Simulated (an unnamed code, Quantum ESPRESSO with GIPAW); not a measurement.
# 29Si and 7Li NMR of SrLi2SiO4, calculated

What would the 29Si NMR spectrum of SrLi2SiO4 look like, and which site gives which line?

**The experiment to be reproduced.** 7Li isotropic shift 0.5842 ppm and 29Si isotropic shift -68 ppm, in “Reduced Local Symmetry in Lithium Compound Li2SrSiO4 Distinguished by an Eu3+ Spectroscopy Probe” (2019; PMC6702644). Shifts are on the scales named with the reference lines below.

Calculated with Quantum ESPRESSO with GIPAW 8.0dev (patched build); DFT, PBEsol, plane-wave PAW (pslibrary 1.0.0 recipes), scalar-relativistic, GIPAW; a patched development version of the program.

## 1. The structure

It takes space group P3_121 (No. 152, trigonal). The conventional cell has a = 5.081 Å, b = 5.081 Å, c = 12.581 Å, α = 90.00°, β = 90.00°, γ = 120.00°. Sr has 8 O at 2.58 to 2.72 Å nearest. Si has 4 O at 1.65 to 1.66 Å nearest. O has 1 Si at 1.66 Å and 2 Li at 1.97 to 2.03 Å and 2 Sr at 2.58 to 2.68 Å nearest. Nearest to O lie 1 Si at 1.65 Å and 2 Li at 1.98 to 2.02 Å and 2 Sr at 2.65 to 2.72 Å. Nearest to Li lie 4 O at 1.97 to 2.03 Å. Farther neighbours and most contacts between anions are not listed.

The cell is a computed entry of the Materials Project.

This structure had its atoms relaxed beforehand (DFT, PBEsol, plane-wave PAW (pslibrary 1.0.0 recipes), Quantum ESPRESSO with GIPAW), starting from the database entry, since shieldings follow bond lengths closely.

## 2. Ground state

First the ground state. The response equations take the occupied wavefunctions as exact, so conv_thr is set much tighter than for an energy. No empty states are asked for: the response is solved without them. The mesh has a spacing of 0.48 Å⁻¹ at most. The PAW files were made with ld1.x from the pslibrary 1.0.0 recipes, with GIPAW reconstruction switched on.

The input, run_scf.py:

```python
from ase import Atoms
from ase.calculators.espresso import Espresso, EspressoProfile

atoms = Atoms(
    ['Sr', 'Sr', 'Sr', 'Si', 'Si', 'Si', 'O', 'O', 'O', 'O', 'O', 'O', 'O', 'O', 'O', 'O', 'O', 'O', 'Li', 'Li', 'Li', 'Li', 'Li', 'Li'],
    cell=[
        [5.08121365, 0.00000000, 0.00000000],
        [-2.54060682, 4.40046010, 0.00000000],
        [0.00000000, 0.00000000, 12.58122400],
    ],
    scaled_positions=[
        [0.00000000, 0.42273966, 0.16666667],
        [0.57726034, 0.57726034, 0.50000000],
        [0.42273966, -0.00000000, 0.83333333],
        [-0.00000000, 0.27558381, 0.66666667],
        [0.72441619, 0.72441619, 0.00000000],
        [0.27558381, 0.00000000, 0.33333333],
        [0.30590252, 0.23723470, 0.67144873],
        [0.76276530, 0.06866783, 0.00478206],
        [0.93133217, 0.69409748, 0.33811539],
        [0.23723470, 0.30590252, 0.32855127],
        [0.69409748, 0.93133217, 0.66188461],
        [0.06866783, 0.76276530, 0.99521794],
        [0.03820485, 0.48366124, 0.56038016],
        [0.51633876, 0.55454361, 0.89371349],
        [0.44545639, 0.96179515, 0.22704682],
        [0.48366124, 0.03820485, 0.43961984],
        [0.96179515, 0.44545639, 0.77295318],
        [0.55454361, 0.51633876, 0.10628651],
        [0.07223408, 0.40968688, 0.92078561],
        [0.59031312, 0.66254720, 0.25411894],
        [0.33745280, 0.92776592, 0.58745227],
        [0.40968688, 0.07223408, 0.07921439],
        [0.92776592, 0.33745280, 0.41254773],
        [0.66254720, 0.59031312, 0.74588106],
    ],
    pbc=True,
)
atoms.calc = Espresso(
    profile=EspressoProfile(command='mpirun -np 4 pw.x -nk 4', pseudo_dir='./'),
    pseudopotentials={
        'Sr': 'Sr.pbesol-spn-kjpaw_psl.1.0.0-gipaw.UPF',
        'Si': 'Si.pbesol-n-kjpaw_psl.1.0.0-gipaw.UPF',
        'O': 'O.pbesol-n-kjpaw_psl.1.0.0-gipaw.UPF',
        'Li': 'Li.pbesol-sl-kjpaw_psl.1.0.0-gipaw.UPF',
    },
    input_data={
        'control': {'calculation': 'scf', 'prefix': 'x', 'outdir': './tmp/'},
        'system': {'ecutwfc': 55, 'ecutrho': 330, 'nbnd': 66},
        'electrons': {'conv_thr': 1.0e-10, 'mixing_beta': 0.7, 'electron_maxstep': 100},
    },
    kpts=(3, 3, 2),
    koffset=(0, 0, 0),
)
print('energy', atoms.get_potential_energy(), 'eV')
```

ASE writes espresso.pwi from it and starts pw.x, whose log goes to espresso.pwo.

Started as:

```
$ python run_scf.py
```

The program printed:

```text
Warning: card &CELL ignored
Warning: card &FCP ignored
Warning: card &RISM ignored

     using ibrav=0 with symmetry is DISCOURAGED, use correct ibrav instead

     bravais-lattice index     =            0
     lattice parameter (alat)  =       9.6021  a.u.
     unit-cell volume          =    1898.3883 (a.u.)^3
     number of atoms/cell      =           24
     number of atomic types    =            4
     number of electrons       =       132.00
     number of Kohn-Sham states=           66
     kinetic-energy cutoff     =      55.0000  Ry
     charge density cutoff     =     330.0000  Ry
     scf convergence threshold =      1.0E-10
     mixing beta               =       0.7000
     number of iterations used =            8  plain     mixing
     Exchange-correlation= SLA-PW-PSX-PSC
                           (   1   4  10   8   0   0   0)
[...]
Sr               10.00    87.62000     Sr( 1.00)
     Si                4.00    28.08500     Si( 1.00)
     O                 6.00    15.99900     O ( 1.00)
     Li                3.00     6.94000     Li( 1.00)

      6 Sym. Ops. (no inversion) found ( 4 have fractional translation)
[...]
number of k points=     6
[...]
Dense  grid:   192179 G-vectors     FFT dimensions: (  60,  60, 144)

     Smooth grid:   104741 G-vectors     FFT dimensions: (  45,  45, 120)

     Check: negative core charge=   -0.000004

     Initial potential from superposition of free atoms

     starting charge     131.9483, renormalised to     132.0000
     Starting wfcs are  114 randomized atomic wfcs

     Self-consistent Calculation

     iteration #  1     ecut=    55.00 Ry     beta= 0.70
     Davidson diagonalization with overlap
     ethr =  1.00E-02,  avg # of iterations =  1.0

     total energy              =   -1488.38660763 Ry
     estimated scf accuracy    <       6.24501519 Ry

     iteration #  2     ecut=    55.00 Ry     beta= 0.70
     Davidson diagonalization with overlap
     ethr =  4.73E-03,  avg # of iterations =  5.7

     total energy              =   -1491.38262628 Ry
     estimated scf accuracy    <       7.46615156 Ry

     iteration #  3     ecut=    55.00 Ry     beta= 0.70
     Davidson diagonalization with overlap
     ethr =  4.73E-03,  avg # of iterations =  2.0

     total energy              =   -1490.83847320 Ry
     estimated scf accuracy    <       1.71013968 Ry

[...]
c_bands: 3 eigenvalues not converged on the other pools
[...]
total energy              =   -1492.54276335 Ry
[...]
iteration # 26     ecut=    55.00 Ry     beta= 0.70
     Davidson diagonalization with overlap
     ethr =  1.04E-12,  avg # of iterations =  2.0

     total energy              =   -1492.54276335 Ry
     estimated scf accuracy    <          5.4E-10 Ry

     iteration # 27     ecut=    55.00 Ry     beta= 0.70
     Davidson diagonalization with overlap
     ethr =  4.08E-13,  avg # of iterations =  6.8

     End of self-consistent calculation
     [one-electron energies left out]

!    total energy              =   -1492.54276335 Ry
     total all-electron energy =    -22695.786083 Ry
     estimated scf accuracy    <          9.8E-11 Ry

     The total energy is the sum of the following terms:
     one-electron contribution =    -205.38457592 Ry
     hartree contribution      =     169.41516734 Ry
     xc contribution           =    -184.53692782 Ry
     ewald contribution        =    -495.16284253 Ry
     one-center paw contrib.   =    -776.87358442 Ry

     convergence has been achieved in  27 iterations
[...]
JOB DONE.
```

Wall time 3.6 min (4 MPI ranks of Arm Neoverse V2, shared host); peak memory 1.7 GiB.

It converged in 27 cycles to an estimated accuracy of 1e-10 Ry, on 6 irreducible k-points.

## 3. Shieldings

A uniform field breaks periodicity, so gipaw.x applies it as a wave of small q and takes the limit. It solves for the first-order states, builds the induced current and gets the field at each nucleus by Biot–Savart; the PAW spheres add what the smooth waves miss near the nuclei. pawproj makes the reconstruction use the PAW data sets' own projectors.

The input, nmr.in:

```
&inputgipaw
  job = 'nmr'
  prefix = 'x'
  tmp_dir = './tmp/'
  restart_mode = 'from_scratch'
  verbosity = 'low'
  q_gipaw = 0.01
  spline_ps = .true.
  conv_threshold = 1.0d-11
  use_nmr_macroscopic_shape = .false.
  pawproj(1) = .true.
  pawproj(2) = .true.
  pawproj(3) = .true.
  pawproj(4) = .true.
/
```

Started as:

```
$ mpirun -np 4 gipaw.x -in nmr.in > nmr.out
```

The program printed:

```text
[banner, memory and clock lines left out]
[a note of our patched build left out]

     Parallelizing q-star over 1 images

     IMPORTANT: XC functional enforced from input :
     Exchange-correlation= PBESOL
                           (   1   4  10   8   0   0   0)
     Any further DFT definition will be discarded
     Please, verify this is what you really want

     Check: negative core charge=   -0.000004
[...]
projs nearly linearly dependent: l=0  n1,n2= 1, 2  s=  0.99265140
[...]
WARNING: some symmetry operations do not permute x, y and z, so the susceptibility and the shape term are
     wrong: all shieldings move alike (in wurtzite BN nosym gave 13 and 6 ppm more at 3 and 6 points an axis).
     Run pw.x with nosym, and raise the mesh until the susceptibility stays

     alpha_pv=     83.4745 eV

     spline_ps is .false., expect some extrapolation errors

     q-space interpolation up to    66.00 Rydberg

     GIPAW job: nmr
     NMR macroscopic correction: no
[...]
Computing the magnetic susceptibility     isolve=0    ethr=  0.1000E-10
     Starting from scratch
     k-point #    1 of     6      pool #  1    cpu time:       2.1
[...]
End of magnetic susceptibility calculation

     f-sum rule (1st term):
          -124.4276          0.0000          0.0000
             0.0000       -124.4276         -0.0000
             0.0000          0.0000       -124.4129

     f-sum rule (2nd term):
            -2.0964          0.0000          0.0000
             0.0000         -2.0964          0.0000
             0.0000          0.0000         -2.0831

     f-sum rule (should be  -126.4907):
          -126.5239          0.0000          0.0000
             0.0000       -126.5239         -0.0000
             0.0000          0.0000       -126.4960

[... susceptibilities left out ...]
     Contributions to the NMR chemical shifts: -------------------------------

     Macroscopic shape contribution in ppm:                    0.00
             0.0000          0.0000          0.0000
             0.0000          0.0000          0.0000
             0.0000          0.0000          0.0000

     Core contribution in ppm:

     Atom  1  Sr  pos: ( -0.211370  0.366103  0.412671)  core sigma:        3439.71
     Atom  2  Sr  pos: (  0.288630  0.499922  1.238014)  core sigma:        3439.71
     Atom  3  Sr  pos: (  0.422740  0.000000  2.063356)  core sigma:        3439.71
     Atom  4  Si  pos: ( -0.137792  0.238663  1.650685)  core sigma:         836.91
     Atom  5  Si  pos: (  0.362208  0.627363  0.000000)  core sigma:         836.91
     Atom  6  Si  pos: (  0.275584  0.000000  0.825342)  core sigma:         836.91
     Atom  7  O   pos: (  0.187285  0.205451  1.662525)  core sigma:         270.50
     Atom  8  O   pos: (  0.728431  0.059468  0.011841)  core sigma:         270.50
     Atom  9  O   pos: (  0.584283  0.601106  0.837183)  core sigma:         270.50
     Atom 10  O   pos: (  0.084283  0.264919  0.813502)  core sigma:         270.50
     Atom 11  O   pos: (  0.228431  0.806557  1.638844)  core sigma:         270.50
     Atom 12  O   pos: ( -0.312715  0.660574  2.464187)  core sigma:         270.50
     Atom 13  O   pos: ( -0.203626  0.418863  1.387517)  core sigma:         270.50
     Atom 14  O   pos: (  0.239067  0.480249  2.212859)  core sigma:         270.50
     Atom 15  O   pos: ( -0.035441  0.832939  0.562174)  core sigma:         270.50
     Atom 16  O   pos: (  0.464559  0.033086  1.088511)  core sigma:         270.50
     Atom 17  O   pos: (  0.739067  0.385777  1.913853)  core sigma:         270.50
     Atom 18  O   pos: (  0.296374  0.447162  0.263168)  core sigma:         270.50
     Atom 19  Li  pos: ( -0.132609  0.354799  2.279890)  core sigma:           0.00
     Atom 20  Li  pos: (  0.259040  0.573783  0.629205)  core sigma:           0.00
     Atom 21  Li  pos: ( -0.126430  0.803469  1.454548)  core sigma:           0.00
     Atom 22  Li  pos: (  0.373570  0.062557  0.196137)  core sigma:           0.00
     Atom 23  Li  pos: (  0.759040  0.292243  1.021479)  core sigma:           0.00
     Atom 24  Li  pos: (  0.367391  0.511226  1.846822)  core sigma:           0.00

     Bare contribution in ppm:

     Atom  1  Sr  pos: ( -0.211370  0.366103  0.412671)  bare sigma:          97.86
[...]
Atom  2  Sr  pos: (  0.288630  0.499922  1.238014)  bare sigma:          97.86
[...]
Atom  3  Sr  pos: (  0.422740  0.000000  2.063356)  bare sigma:          97.86
[...]
Atom  4  Si  pos: ( -0.137792  0.238663  1.650685)  bare sigma:         -29.52
[...]
Atom  5  Si  pos: (  0.362208  0.627363  0.000000)  bare sigma:         -29.52
[...]
Atom  6  Si  pos: (  0.275584  0.000000  0.825342)  bare sigma:         -29.52
[...]
Atom  7  O   pos: (  0.187285  0.205451  1.662525)  bare sigma:          33.78
[...]
Atom  8  O   pos: (  0.728431  0.059468  0.011841)  bare sigma:          33.78
[...]
Atom  9  O   pos: (  0.584283  0.601106  0.837183)  bare sigma:          33.78
[...]
Atom 10  O   pos: (  0.084283  0.264919  0.813502)  bare sigma:          33.78
[...]
Atom  3  Sr  pos: (  0.422740  0.000000  2.063356)  para_lq sigma:         798.57
[...]
Atom  4  Si  pos: ( -0.137792  0.238663  1.650685)  para_lq sigma:          -0.49
[...]
Atom  5  Si  pos: (  0.362208  0.627363  0.000000)  para_lq sigma:          -0.49
[...]
Atom  6  Si  pos: (  0.275584  0.000000  0.825342)  para_lq sigma:          -0.49
[...]
Atom  7  O   pos: (  0.187285  0.205451  1.662525)  para_lq sigma:        -209.40
[...]
Atom  8  O   pos: (  0.728431  0.059468  0.011841)  para_lq sigma:        -209.40
[...]
Atom  9  O   pos: (  0.584283  0.601106  0.837183)  para_lq sigma:        -209.40
[...]
Atom 10  O   pos: (  0.084283  0.264919  0.813502)  para_lq sigma:        -209.40
[...]
Atom 11  O   pos: (  0.228431  0.806557  1.638844)  para_lq sigma:        -209.40
[...]
Atom 12  O   pos: ( -0.312715  0.660574  2.464187)  para_lq sigma:        -209.40
[...]
Atom 13  O   pos: ( -0.203626  0.418863  1.387517)  para_lq sigma:        -209.70
[...]
Atom 14  O   pos: (  0.239067  0.480249  2.212859)  para_lq sigma:        -209.70
[...]
Atom 15  O   pos: ( -0.035441  0.832939  0.562174)  para_lq sigma:        -209.70
[...]
Atom 16  O   pos: (  0.464559  0.033086  1.088511)  para_lq sigma:        -209.70
[...]
Atom 17  O   pos: (  0.739067  0.385777  1.913853)  para_lq sigma:        -209.70
[...]
Atom 18  O   pos: (  0.296374  0.447162  0.263168)  para_lq sigma:        -209.70
[...]
Atom 19  Li  pos: ( -0.132609  0.354799  2.279890)  para_lq sigma:          -0.23
[...]
Atom 20  Li  pos: (  0.259040  0.573783  0.629205)  para_lq sigma:          -0.23
[...]
Atom 21  Li  pos: ( -0.126430  0.803469  1.454548)  para_lq sigma:          -0.23
[...]
Atom 22  Li  pos: (  0.373570  0.062557  0.196137)  para_lq sigma:          -0.23
[...]
Atom 23  Li  pos: (  0.759040  0.292243  1.021479)  para_lq sigma:          -0.23
[...]
Atom 24  Li  pos: (  0.367391  0.511226  1.846822)  para_lq sigma:          -0.23
[...]
Total NMR chemical shifts in ppm: ---------------------------------------
     (adopting the Simpson convention for anisotropy and asymmetry)-----------

     Atom  1  Sr  pos: ( -0.211370  0.366103  0.412671)  Total sigma:        2796.52
          2787.3730          6.5930         78.1866
             6.5930       2779.7600         45.1411
            75.6149         43.6563       2822.4161

     Sr      1    anisotropy:    150.66    eta:    0.5906
[...]
Atom  2  Sr  pos: (  0.288630  0.499922  1.238014)  Total sigma:        2796.52
[... its tensor is left out ...]
     Atom  3  Sr  pos: (  0.422740  0.000000  2.063356)  Total sigma:        2796.52
[... its tensor is left out ...]
     Atom  4  Si  pos: ( -0.137792  0.238663  1.650685)  Total sigma:         381.79
           377.3827         -4.5565          2.6242
            -4.5565        382.6441          1.5151
             2.6269          1.5167        385.3535

     Si      4    anisotropy:    -11.77    eta:    0.1127
[...]
Atom  5  Si  pos: (  0.362208  0.627363  0.000000)  Total sigma:         381.79
[... its tensor is left out ...]
     Atom  6  Si  pos: (  0.275584  0.000000  0.825342)  Total sigma:         381.79
[... its tensor is left out ...]
     Atom  7  O   pos: (  0.187285  0.205451  1.662525)  Total sigma:         126.31
           130.4873          8.5932         10.3675
            -3.6335        115.1660        -22.9328
            26.2786        -21.8519        133.2698

     O       7    anisotropy:    -46.54    eta:    0.9480
[...]
Atom  8  O   pos: (  0.728431  0.059468  0.011841)  Total sigma:         126.31
[... its tensor is left out ...]
     Atom  9  O   pos: (  0.584283  0.601106  0.837183)  Total sigma:         126.31
[... its tensor is left out ...]
     Atom 10  O   pos: (  0.084283  0.264919  0.813502)  Total sigma:         126.31
[... its tensor is left out ...]
     Atom 11  O   pos: (  0.228431  0.806557  1.638844)  Total sigma:         126.31
[... its tensor is left out ...]
     Atom 12  O   pos: ( -0.312715  0.660574  2.464187)  Total sigma:         126.31
[... its tensor is left out ...]
     Atom 13  O   pos: ( -0.203626  0.418863  1.387517)  Total sigma:         134.30
           157.1850         -9.2424         11.4645
            -2.9361        122.9985         -2.8048
            -2.7865          1.1381        122.7311

     O      13    anisotropy:     36.71    eta:    0.0120
[...]
Atom 14  O   pos: (  0.239067  0.480249  2.212859)  Total sigma:         134.30
[... its tensor is left out ...]
     Atom 15  O   pos: ( -0.035441  0.832939  0.562174)  Total sigma:         134.30
[... its tensor is left out ...]
     Atom 16  O   pos: (  0.464559  0.033086  1.088511)  Total sigma:         134.30
[... its tensor is left out ...]
     Atom 17  O   pos: (  0.739067  0.385777  1.913853)  Total sigma:         134.30
[... its tensor is left out ...]
     Atom 18  O   pos: (  0.296374  0.447162  0.263168)  Total sigma:         134.30
[... its tensor is left out ...]
     Atom 19  Li  pos: ( -0.132609  0.354799  2.279890)  Total sigma:          78.58
            77.9521          1.8696         -1.0633
             2.3853         78.8102         -1.6067
            -1.0161         -1.6330         78.9762

     Li     19    anisotropy:      4.88    eta:    0.4709
[...]
Atom 20  Li  pos: (  0.259040  0.573783  0.629205)  Total sigma:          78.58
[... its tensor is left out ...]
     Atom 21  Li  pos: ( -0.126430  0.803469  1.454548)  Total sigma:          78.58
[... its tensor is left out ...]
     Atom 22  Li  pos: (  0.373570  0.062557  0.196137)  Total sigma:          78.58
[... its tensor is left out ...]
     Atom 23  Li  pos: (  0.759040  0.292243  1.021479)  Total sigma:          78.58
[... its tensor is left out ...]
     Atom 24  Li  pos: (  0.367391  0.511226  1.846822)  Total sigma:          78.58
[... its tensor is left out ...]
```

It took 29 min on 4 MPI ranks; peak memory 1.1 GiB; 1.9 h of CPU time.

The f-sum rule is met to 0.033 of 126.5 (0.03 %). Converged shieldings require that this miss be small, but a small miss does not prove them. gipaw.x warns that with these symmetry operations the susceptibility and the shape term are unreliable; the other terms are not touched.

From the symmetric part of each tensor, with principal values σ11 ≤ σ22 ≤ σ33: σ_iso is their mean, the span is σ33 − σ11 and the skew 3(σ_iso − σ22)/span. (gipaw.x prints an anisotropy in another convention.)

```
site  atom no.  atoms in cell  σ_iso (ppm)  span (ppm)   skew
  Sr         1              3         2797         180   0.34
  Si         4              3        381.8        12.2  -0.86
O(1)         7              6        126.3        61.2  -0.04
O(2)        13              6        134.3        36.9   0.98
  Li        19              6        78.58        5.65   0.46
```

The macroscopic shape term is switched off. For a spherical sample the valence susceptibility of this run would add about 8 ppm to every site, a rough estimate, since the susceptibility converges slowly and lacks part of the PAW terms, above all in hexagonal and trigonal cells. Differences within the crystal don't depend on it, but shieldings of different compounds can't be compared to better than a few ppm without it.

In this run the largest span among the lighter atoms is that of O(1) (site symmetry 1), with principal values 95.3, 127.1 and 156.5 ppm.

(Part 1 of 2 ends here.)

[Banner, clock, file and message-heading lines were taken out of the pw.x and gipaw.x logs.]

[Logs are printed without paths, hosts, clocks, repeated set-up lines and the standing remarks that a program may print on its own settings, such as how far it seeks lower states.]

[Hosts, paths, dates, database ids (printed as entryN), source tags and the programs' standing remarks are cut or masked in the printed files.]

[Where no reference line passes its bar on scatter, no shift is given, so a measured shift of this compound may stand uncompared.]
